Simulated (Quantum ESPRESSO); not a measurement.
# Bands by layer and vacuum level of monolayer T-SnSe2, part 4 of 6

How far below the vacuum do the levels of monolayer T-SnSe2 lie, and where along the normal do they sit?

Quantum ESPRESSO 7.5; DFT, PBEsol, plane waves, ultrasoft GBRV pseudopotentials, scalar-relativistic (the session's first sound run).

So far, gap on the k-mesh (eV): step 3 (relaxation) 0.768; step 4 (self-consistent run) 0.770.

**6. Bands by layer**

The bands are solved at chosen points on the fixed potential, and their plane-wave coefficients give each state's share by layer.

bands.in

```
&control
  calculation = 'bands'
  prefix = 'pes'
  outdir = './tmp'
  pseudo_dir = './pp'
  verbosity = 'high'
/
&system
  ibrav = 0
  nat = 3
  ntyp = 2
  ecutwfc = 40.0
  ecutrho = 200.0
  occupations = 'smearing'
  nbnd = 21
  smearing = 'fd'
  degauss = 0.00147
/
&electrons
  conv_thr = 1.8e-08
  mixing_beta = 0.3
  electron_maxstep = 120
  mixing_mode = 'local-TF'
  diago_full_acc = .true.
/
ATOMIC_SPECIES
Se 78.9710 se_pbesol_v1.uspp.F.UPF
Sn 118.7100 sn_pbesol_v1.4.uspp.F.UPF
CELL_PARAMETERS angstrom
 3.810999840 0.000000000 0.000000000
 -1.905499920 3.300421140 0.000000000
 0.000000000 0.000000000 18.055728380
ATOMIC_POSITIONS crystal
Se 0.333333330 0.666666670 0.587431920
Sn 0.000000000 0.000000000 0.500000000
Se 0.666666670 0.333333330 0.412568080
K_POINTS crystal
48
 0.33333333 0.33333333 0.00000000 1
 0.31666667 0.31666667 0.00000000 1
 0.30000000 0.30000000 0.00000000 1
 0.28333333 0.28333333 0.00000000 1
 0.26666667 0.26666667 0.00000000 1
 0.25000000 0.25000000 0.00000000 1
 ! [... 40 more points ...]
 0.36666667 0.26666667 0.00000000 1
 0.35000000 0.30000000 0.00000000 1
```

The run is started by

```console
> OMP_NUM_THREADS=1 mpirun -n 4 pw.x -nk 4 -in bands.in > bands.out
```

Log:

```text
[banner, memory and clock lines left out]
Program PWSCF v.7.5 starts

          URL

     Atomic positions and unit cell read from directory:
     ./tmp/pes.save/

     Message from routine setup:
     using ibrav=0 with symmetry is DISCOURAGED, use correct ibrav instead

     G-vector sticks info

     bravais-lattice index     =            0
     lattice parameter (alat)  =       7.2017  a.u.
     unit-cell volume          =    1532.5685 (a.u.)^3
     number of atoms/cell      =            3
     number of atomic types    =            2
     number of electrons       =        26.00
     number of Kohn-Sham states=           21
     kinetic-energy cutoff     =      40.0000  Ry
     charge density cutoff     =     200.0000  Ry
     Exchange-correlation= SLA  PW   PSX  PSC
                           (   1   4  10   8   0   0   0)

     celldm(1)=   7.201746  celldm(2)=   0.000000  celldm(3)=   0.000000
     celldm(4)=   0.000000  celldm(5)=   0.000000  celldm(6)=   0.000000

     crystal axes: (cart. coord. in units of alat)
               a(1) = (   1.000000   0.000000   0.000000 )
               a(2) = (  -0.500000   0.866025   0.000000 )
               a(3) = (   0.000000   0.000000   4.737793 )

     reciprocal axes: (cart. coord. in units 2 pi/alat)
               b(1) = (  1.000000  0.577351 -0.000000 )
               b(2) = (  0.000000  1.154701  0.000000 )
               b(3) = (  0.000000 -0.000000  0.211069 )

     PseudoPot. # 1 for Se read from file:
     ./pp/se_pbesol_v1.uspp.F.UPF
     Pseudo is Ultrasoft + core correction, Zval =  6.0
     Generated by new atomic code, or converted to UPF format
     Using radial grid of  877 points,  6 beta functions with:
                l(1) =   0
                l(2) =   0
                l(3) =   1
                l(4) =   1
                l(5) =   2
                l(6) =   2
     Q(r) pseudized with  8 coefficients,  rinner =    1.300   1.300   1.300
                                                       1.300   1.300

     PseudoPot. # 2 for Sn read from file:
     ./pp/sn_pbesol_v1.4.uspp.F.UPF
     Pseudo is Ultrasoft + core correction, Zval = 14.0
     Generated by new atomic code, or converted to UPF format
     Using radial grid of  891 points,  6 beta functions with:
                l(1) =   0
                l(2) =   0
                l(3) =   1
                l(4) =   1
                l(5) =   2
                l(6) =   2
     Q(r) pseudized with  8 coefficients,  rinner =    1.350   1.350   1.350
                                                       1.350   1.350

     atomic species   valence    mass     pseudopotential
     Se                6.00    78.97100     Se( 1.00)
     Sn               14.00   118.71000     Sn( 1.00)

     12 Sym. Ops., with inversion, found

                                    s                        frac. trans.

      isym =  1     identity

 cryst.   s( 1) = (     1          0          0      )
                  (     0          1          0      )
                  (     0          0          1      )

 cart.    s( 1) = (  1.0000000  0.0000000  0.0000000 )
                  (  0.0000000  1.0000000  0.0000000 )
                  (  0.0000000  0.0000000  1.0000000 )

      isym =  2     180 deg rotation - cart. axis [1,0,0]

 cryst.   s( 2) = (     1          0          0      )
                  (    -1         -1          0      )
                  (     0          0         -1      )

 cart.    s( 2) = (  1.0000000  0.0000000  0.0000000 )
                  (  0.0000000 -1.0000000  0.0000000 )
                  (  0.0000000  0.0000000 -1.0000000 )

      isym =  3     120 deg rotation - cryst. axis [0,0,1]

 cryst.   s( 3) = (     0          1          0      )
                  (    -1         -1          0      )
                  (     0          0          1      )

 cart.    s( 3) = ( -0.5000000 -0.8660258  0.0000000 )
                  (  0.8660250 -0.5000000  0.0000000 )
                  (  0.0000000  0.0000000  1.0000000 )

      isym =  4     120 deg rotation - cryst. axis [0,0,-1]

 cryst.   s( 4) = (    -1         -1          0      )
                  (     1          0          0      )
                  (     0          0          1      )

 cart.    s( 4) = ( -0.5000000  0.8660258  0.0000000 )
                  ( -0.8660250 -0.5000000  0.0000000 )
                  (  0.0000000  0.0000000  1.0000000 )

      isym =  5     180 deg rotation - cryst. axis [0,1,0]

 cryst.   s( 5) = (    -1         -1          0      )
[...]
cart.    s( 5) = ( -0.5000000 -0.8660258  0.0000000 )
[...]
isym =  6     180 deg rotation - cryst. axis [1,1,0]

 cryst.   s( 6) = (     0          1          0      )
[...]
cart.    s( 6) = ( -0.5000000  0.8660258  0.0000000 )
[...]
isym =  7     inversion

 cryst.   s( 7) = (    -1          0          0      )
[...]
cart.    s( 7) = ( -1.0000000  0.0000000  0.0000000 )
[...]
isym =  8     inv. 180 deg rotation - cart. axis [1,0,0]

 cryst.   s( 8) = (    -1          0          0      )
[...]
cart.    s( 8) = ( -1.0000000  0.0000000  0.0000000 )
[...]
isym =  9     inv. 120 deg rotation - cryst. axis [0,0,1]

 cryst.   s( 9) = (     0         -1          0      )
[...]
cart.    s( 9) = (  0.5000000  0.8660258  0.0000000 )
[...]
isym = 10     inv. 120 deg rotation - cryst. axis [0,0,-1]

 cryst.   s(10) = (     1          1          0      )
[...]
cart.    s(10) = (  0.5000000 -0.8660258  0.0000000 )
[...]
isym = 11     inv. 180 deg rotation - cryst. axis [0,1,0]

 cryst.   s(11) = (     1          1          0      )
                  (     0         -1          0      )
                  (     0          0          1      )

 cart.    s(11) = (  0.5000000  0.8660258  0.0000000 )
                  (  0.8660250 -0.5000000  0.0000000 )
                  (  0.0000000  0.0000000  1.0000000 )

      isym = 12     inv. 180 deg rotation - cryst. axis [1,1,0]

 cryst.   s(12) = (     0         -1          0      )
                  (    -1          0          0      )
                  (     0          0          1      )

 cart.    s(12) = (  0.5000000 -0.8660258  0.0000000 )
                  ( -0.8660250 -0.5000000  0.0000000 )
                  (  0.0000000  0.0000000  1.0000000 )

   Cartesian axes

     site n.     atom                  positions (alat units)
         1        Se     tau(   1) = (  -0.0000000   0.5773500   2.7831308  )
[...]
k(   10) = (   0.1833333   0.3175428   0.0000000), wk =   0.0416667
        k(   11) = (   0.1666667   0.2886753   0.0000000), wk =   0.0416667
        k(   12) = (   0.1500000   0.2598077   0.0000000), wk =   0.0416667
        k(   13) = (   0.1333333   0.2309402   0.0000000), wk =   0.0416667
        k(   14) = (   0.1166667   0.2020727   0.0000000), wk =   0.0416667
        k(   15) = (   0.1000000   0.1732052   0.0000000), wk =   0.0416667
        k(   16) = (   0.0833333   0.1443376   0.0000000), wk =   0.0416667
[...]
cryst. coord.
[...]
k(   41) = (   0.4666667   0.0666667   0.0000000), wk =   0.0416667
        k(   42) = (   0.4500000   0.1000000   0.0000000), wk =   0.0416667
        k(   43) = (   0.4333333   0.1333333   0.0000000), wk =   0.0416667
        k(   44) = (   0.4166667   0.1666667   0.0000000), wk =   0.0416667
        k(   45) = (   0.4000000   0.2000000   0.0000000), wk =   0.0416667
        k(   46) = (   0.3833333   0.2333333   0.0000000), wk =   0.0416667
        k(   47) = (   0.3666667   0.2666667   0.0000000), wk =   0.0416667
        k(   48) = (   0.3500000   0.3000000   0.0000000), wk =   0.0416667

     Dense  grid:    73125 G-vectors     FFT dimensions: (  36,  36, 160)

     Smooth grid:    52511 G-vectors     FFT dimensions: (  30,  30, 144)

     Dynamical RAM for                 wfc:       2.10 MB

     Dynamical RAM for     wfc (w. buffer):       2.10 MB

     Dynamical RAM for           str. fact:       2.23 MB

     Dynamical RAM for           local pot:       0.00 MB

     Dynamical RAM for          nlocal pot:       5.39 MB

     Dynamical RAM for                qrad:       2.27 MB

     Dynamical RAM for          rho,v,vnew:       8.09 MB

     Dynamical RAM for           G-vectors:       4.58 MB

     Dynamical RAM for          h,s,v(r/c):       0.08 MB

     Dynamical RAM for          <psi|beta>:       0.02 MB

     Dynamical RAM for                 psi:       4.20 MB

     Dynamical RAM for                hpsi:       4.20 MB

     Dynamical RAM for                spsi:       4.20 MB

     Dynamical RAM for      wfcinit/wfcrot:       4.21 MB

     Dynamical RAM for           addusdens:      53.28 MB

     The potential is recalculated from file :
     ./tmp/pes.save/charge-density

     negative rho (up, down):  3.317E-04 0.000E+00
     Starting wfcs are   17 randomized atomic wfcs +    4 random wfcs

     Band Structure Calculation
     Davidson diagonalization with overlap

     Computing kpt #:     1  of    12 on this pool

     Computing kpt #:     2  of    12 on this pool

     Computing kpt #:     3  of    12 on this pool

     Computing kpt #:     4  of    12 on this pool

     Computing kpt #:     5  of    12 on this pool

     Computing kpt #:     6  of    12 on this pool

     Computing kpt #:     7  of    12 on this pool

     Computing kpt #:     8  of    12 on this pool

     Computing kpt #:     9  of    12 on this pool

     Computing kpt #:    10  of    12 on this pool

     Computing kpt #:    11  of    12 on this pool

     Computing kpt #:    12  of    12 on this pool

     ethr =  6.92E-11,  avg # of iterations = 70.5

     End of band structure calculation

          k = 0.3333 0.5774 0.0000 (  6561 PWs)   bands (ev):

   -22.8760 -22.8760 -22.8091 -22.8091 -22.7879 -13.4619 -13.4619  -9.0166
    -5.5365  -5.5365  -5.1520  -2.6559  -2.6559   0.0793   3.5055   3.5055
     4.8847   6.3167   6.9242   6.9242   7.0218

          k = 0.3167 0.5485 0.0000 (  6569 PWs)   bands (ev):

   -22.8807 -22.8711 -22.8118 -22.8067 -22.7877 -13.5205 -13.4170  -9.0067
    -5.5840  -5.5241  -5.0768  -2.7346  -2.5790   0.0820   3.4134   3.5887
     4.8597   6.2233   6.7308   6.9835   7.0531

          k = 0.3000 0.5196 0.0000 (  6563 PWs)   bands (ev):

   -22.8849 -22.8665 -22.8143 -22.8051 -22.7872 -13.5994 -13.3816  -8.9736
    -5.6696  -5.4779  -4.9174  -2.8210  -2.4986   0.0942   3.3036   3.6740
     4.7969   6.0645   6.4664   6.8613   7.0710

          k = 0.2833 0.4907 0.0000 (  6547 PWs)   bands (ev):

   -22.8882 -22.8623 -22.8165 -22.8045 -22.7864 -13.6978 -13.3581  -8.9138
    -5.7354  -5.4051  -4.7277  -2.9068  -2.4212   0.1183   3.1917   3.7507
     4.7067   5.9088   6.1787   6.6457   7.0399

          k = 0.2667 0.4619 0.0000 (  6555 PWs)   bands (ev):

   -22.8907 -22.8586 -22.8184 -22.8046 -22.7857 -13.8137 -13.3484  -8.8265
    -5.7638  -5.3138  -4.5233  -2.9817  -2.3527   0.1532   3.0918   3.8073
     4.5945   5.7750   5.8925   6.4093   6.9086

          k = 0.2500 0.4330 0.0000 (  6537 PWs)   bands (ev):

   -22.8922 -22.8553 -22.8199 -22.8052 -22.7854 -13.9437 -13.3536  -8.7135
    -5.7482  -5.2117  -4.3108  -3.0350  -2.2980   0.1964   3.0139   3.8325
     4.4659   5.6231   5.6697   6.1818   6.6853

          k = 0.2333 0.4041 0.0000 (  6551 PWs)   bands (ev):

   -22.8927 -22.8525 -22.8210 -22.8061 -22.7858 -14.0838 -13.3735  -8.5788
    -5.6861  -5.1059  -4.0946  -3.0567  -2.2605   0.2447   2.9630   3.8167
     4.3271   5.3810   5.5905   5.9780   6.4276

          k = 0.2167 0.3753 0.0000 (  6547 PWs)   bands (ev):

   -22.8922 -22.8503 -22.8216 -22.8070 -22.7870 -14.2300 -13.4075  -8.4280
    -5.5771  -5.0006  -3.8789  -3.0391  -2.2418   0.2955   2.9380   3.7550
     4.1849   5.1739   5.5145   5.8224   6.1688

          k = 0.2000 0.3464 0.0000 (  6517 PWs)   bands (ev):

[...]
4.0478   5.0058   5.3902   5.7635   5.9238

          k = 0.1833 0.3175 0.0000 (  6525 PWs)   bands (ev):

[...]
3.9276   4.8756   5.2160   5.7026   5.7984

          k = 0.1667 0.2887 0.0000 (  6539 PWs)   bands (ev):

[...]
3.8369   4.7727   5.0252   5.5179   5.8829

          k = 0.1500 0.2598 0.0000 (  6555 PWs)   bands (ev):

[...]
3.7791   4.6741   4.8338   5.3903   5.8864

          k = 0.1333 0.2309 0.0000 (  6549 PWs)   bands (ev):

[...]
3.7369   4.5532   4.6488   5.3432   5.7277

          k = 0.1167 0.2021 0.0000 (  6551 PWs)   bands (ev):

[...]
3.6738   4.4100   4.4743   5.3811   5.5556

          k = 0.1000 0.1732 0.0000 (  6541 PWs)   bands (ev):

[...]
3.5540   4.2763   4.3131   5.3883   5.4878

          k = 0.0833 0.1443 0.0000 (  6573 PWs)   bands (ev):

[...]
3.3766   4.1676   4.1771   5.2324   5.6429

[...]
k = 0.4667 0.3464 0.0000 (  6552 PWs)   bands (ev):

[...]
3.8507   3.9208   6.8650   6.9314   7.2192

          k = 0.4500 0.3753 0.0000 (  6550 PWs)   bands (ev):

[...]
3.7485   4.0279   6.9096   6.9733   7.3292

          k = 0.4333 0.4041 0.0000 (  6548 PWs)   bands (ev):

[...]
3.8075   4.2316   6.9673   7.0191   7.4108

          k = 0.4167 0.4330 0.0000 (  6560 PWs)   bands (ev):

[...]
3.9703   4.5080   7.0306   7.0598   7.3121

          k = 0.4000 0.4619 0.0000 (  6554 PWs)   bands (ev):

   -22.8968 -22.8544 -22.8227 -22.7976 -22.7864 -13.6792 -13.3917  -8.9436
    -5.9613  -5.1560  -4.5511  -2.7606  -2.4919  -0.0608   3.4118   3.4958
     4.2245   4.8570   7.0733   7.0790   7.1756

          k = 0.3833 0.4907 0.0000 (  6570 PWs)   bands (ev):

   -22.8917 -22.8597 -22.8192 -22.8004 -22.7869 -13.6249 -13.3908  -8.9665
    -5.8463  -5.3183  -4.7286  -2.7845  -2.5097   0.0257   3.3785   3.5688
     4.5033   5.2706   6.9887   7.0541   7.1558

          k = 0.3667 0.5196 0.0000 (  6559 PWs)   bands (ev):

   -22.8864 -22.8653 -22.8156 -22.8033 -22.7874 -13.5688 -13.3999  -8.9900
    -5.7215  -5.4366  -4.9132  -2.7679  -2.5420   0.0665   3.3893   3.5891
     4.7252   5.7230   6.9179   6.9748   7.1522

          k = 0.3500 0.5485 0.0000 (  6565 PWs)   bands (ev):

   -22.8811 -22.8707 -22.8122 -22.8062 -22.7877 -13.5135 -13.4225  -9.0088
    -5.6013  -5.5088  -5.0755  -2.7217  -2.5907   0.0785   3.4353   3.5667
     4.8499   6.1401   6.8851   6.9262   7.0961

     XML data file, pseudopotentials, collected wavefunctions

                                        0.00s GPU  (     839 calls)
```

Elapsed: 30 s, on 4 MPI ranks of AMD EPYC 7R43, shared host.

A(k,E), total over k along the path and E. Zero: valence-band maximum.

Ten even steps from '_' (0.04 eV⁻¹) to '@' (3.05 eV⁻¹), each cell a mean:
```
**++==::--==++==--==----------++##==::----======--==********
__....::----==****==++######**==::..............::--..______
______________..::==--......::------------------::__________
__________________..::--::----::..__________________________
______________..........::::......__________________________
....::::--------------......------::..________________......
::::::....__________..------..____..--::..________..----::::
________________________..____________::----::::----..______
____________________....::..........____....::::..__________
____..........::--++**%%@@%%++==--======--------::....______
++++==----==++####++**@@%%@@%%**==========++++++******++++++
::----======++====**@@++====##%%%%++::..............::----::
______..--==::..==++..______..----++**==--::::::....________
____..--::..::++++..__________..--::::==++********++--..____
::----::--==++--__________________--::____........--====--::
%%**++======..______________________::::..__________..==**%%
--------::____________________________..----::..::::--------
__________________________________________..::::::....______
________________..................__________________________
__________..::----::::::::::::::----::..____________________
______..::--..______________________..----..________________
------::..______________________________..::----------------
```
Columns: k along the path (Å⁻¹) from 0 to 2.60; rows upwards: E (eV) from -7.30 to 5.36.

A(k,E), top over k along the path and E. Zero: valence-band maximum.

Ten even steps from '0' (0.01 eV⁻¹) to '9' (1.00 eV⁻¹), each cell a mean:
```
443223432222222343223333335544
001222344333333311111111121000
000000001321011222222222200000
000000000022122100000000000000
000000001101110000000000000000
112233322221012222000000000111
222110000012221001220000013332
000000000000000000012222221000
000000000011211111001122100000
001111123568985444444433211000
654334577568788633444555676556
334444544684446774211111112333
000123213410001324543221110000
001321144100000021234555543100
233223420000000002100000123332
754333100000000000221000001357
222210000000000000012211122322
000000000000000000000012211000
000000000111111100000000000000
000000122221112222100000000000
000011100000000000011000000000
111100000000000000000111111111
```
Columns: k along the path (Å⁻¹) from 0 to 2.60; rows upwards: E (eV) from -7.30 to 5.36.

A(k,E), middle over k along the path and E. Zero: valence-band maximum.

Ten even steps from '_' (0.01 eV⁻¹) to '@' (0.71 eV⁻¹), each cell a mean:
```
##**==----====----====::::::--++##==::::----------==########
__..::--======++++==**@@@@@@##==............____..::......__
______________..::----......::::::::::............__________
____________________........::..____________________________
________________..______....________________________________
........::::::::::::..______..::::::____________________....
........______________..::::______..::::__________..::::....
______________________________________..::::::..::::________
____________________________________________......__________
__________________....::::::..______________________________
::..................::--------::........................::::
........__........::==......------::..__________________....
________....____::--__________::..::----::::......__________
______....__..----______________::....::--====++++==::______
......::--====::__________________::..__________..::--::....
++++====--::..______________________::::____________..--==++
::::::::..____________________________..::::........::::::::
____________________________________________........________
________________....::::::::::....__________________________
__________..--==------::::::------==--..____________________
______..----::______________________..----::________________
======--..______________________________..--================
```
Columns: k along the path (Å⁻¹) from 0 to 2.60; rows upwards: E (eV) from -7.30 to 5.36.

Peaks of A(k,E) at the labelled points: for each region the eleven nearest the zero at most, each over 6 % of that point's highest, and the highest may be left out; weight and spread sum the levels within three half widths or 0.3 eV, so near peaks share levels. Peaks of the spectral function, the first 40 of 57 rows:

```csv
point,weight on,E (eV),A (1/eV),weight near the peak,rms spread of levels (eV)
K,total,-7.22,1.609,1,0
K,total,-3.74,3.552,3,0.181
K,total,-0.86,3.219,2,0
K,total,1.86,1.623,1,0
K,total,5.3,3.193,2,0
K,top,-7.22,0.202,0.123,0
K,top,-3.74,0.909,0.816,0.188
K,top,-3.4,0.696,0.816,0.188
K,top,-0.86,1.075,0.669,0
K,top,1.86,0.568,0.351,0
K,top,5.3,0.824,0.515,0
K,middle,-7.22,0.53,0.331,0
K,middle,-3.74,0.709,0.469,0.097
K,middle,-0.86,0.293,0.18,0
K,middle,1.86,0.266,0.164,0
K,middle,5.3,0.887,0.556,0
Γ,total,-5.66,1.605,1,0
Γ,total,-1.12,1.995,1,0
Γ,total,-0.46,3.98,4,0.203
Γ,total,-0.1,3.915,4,0.203
Γ,total,1.62,1.726,1,0
Γ,total,3.02,1.718,1,0
Γ,total,4.6,3.338,2,0
Γ,top,-5.66,0.43,0.268,0
Γ,top,-1.12,0.616,0.309,0
Γ,top,-0.46,1.224,1.284,0.203
Γ,top,-0.08,1.302,1.284,0.203
Γ,top,1.62,0.394,0.224,0
Γ,top,3.02,0.375,0.217,0
Γ,top,4.6,0.571,0.334,0
Γ,middle,-5.66,0.451,0.283,0
Γ,middle,-1.12,0.166,0.081,0
Γ,middle,-0.48,0.373,0.316,0.195
Γ,middle,-0.12,0.259,0.316,0.195
Γ,middle,1.62,0.248,0.146,0
Γ,middle,3.02,0.217,0.121,0
Γ,middle,4.6,1.091,0.681,0
M,total,-7.1,1.612,1,0
M,total,-4.5,1.638,1,0
M,total,-2.32,3.164,2,0.033
```

(Continued in part 5 of 6.)

[Logs are printed without paths, hosts, clocks, repeated set-up lines and the standing remarks that a program may print on its own settings, such as how far it seeks lower states.]

[Hosts, paths, dates, database ids (printed as entryN), source tags and the programs' standing remarks are cut or masked in the printed files.]

[Maps of the electrostatic potential energy from the unnamed code leave out the sawtooth potential of an applied field or a dipole correction, so their vacuum need not be flat; work functions include it.]
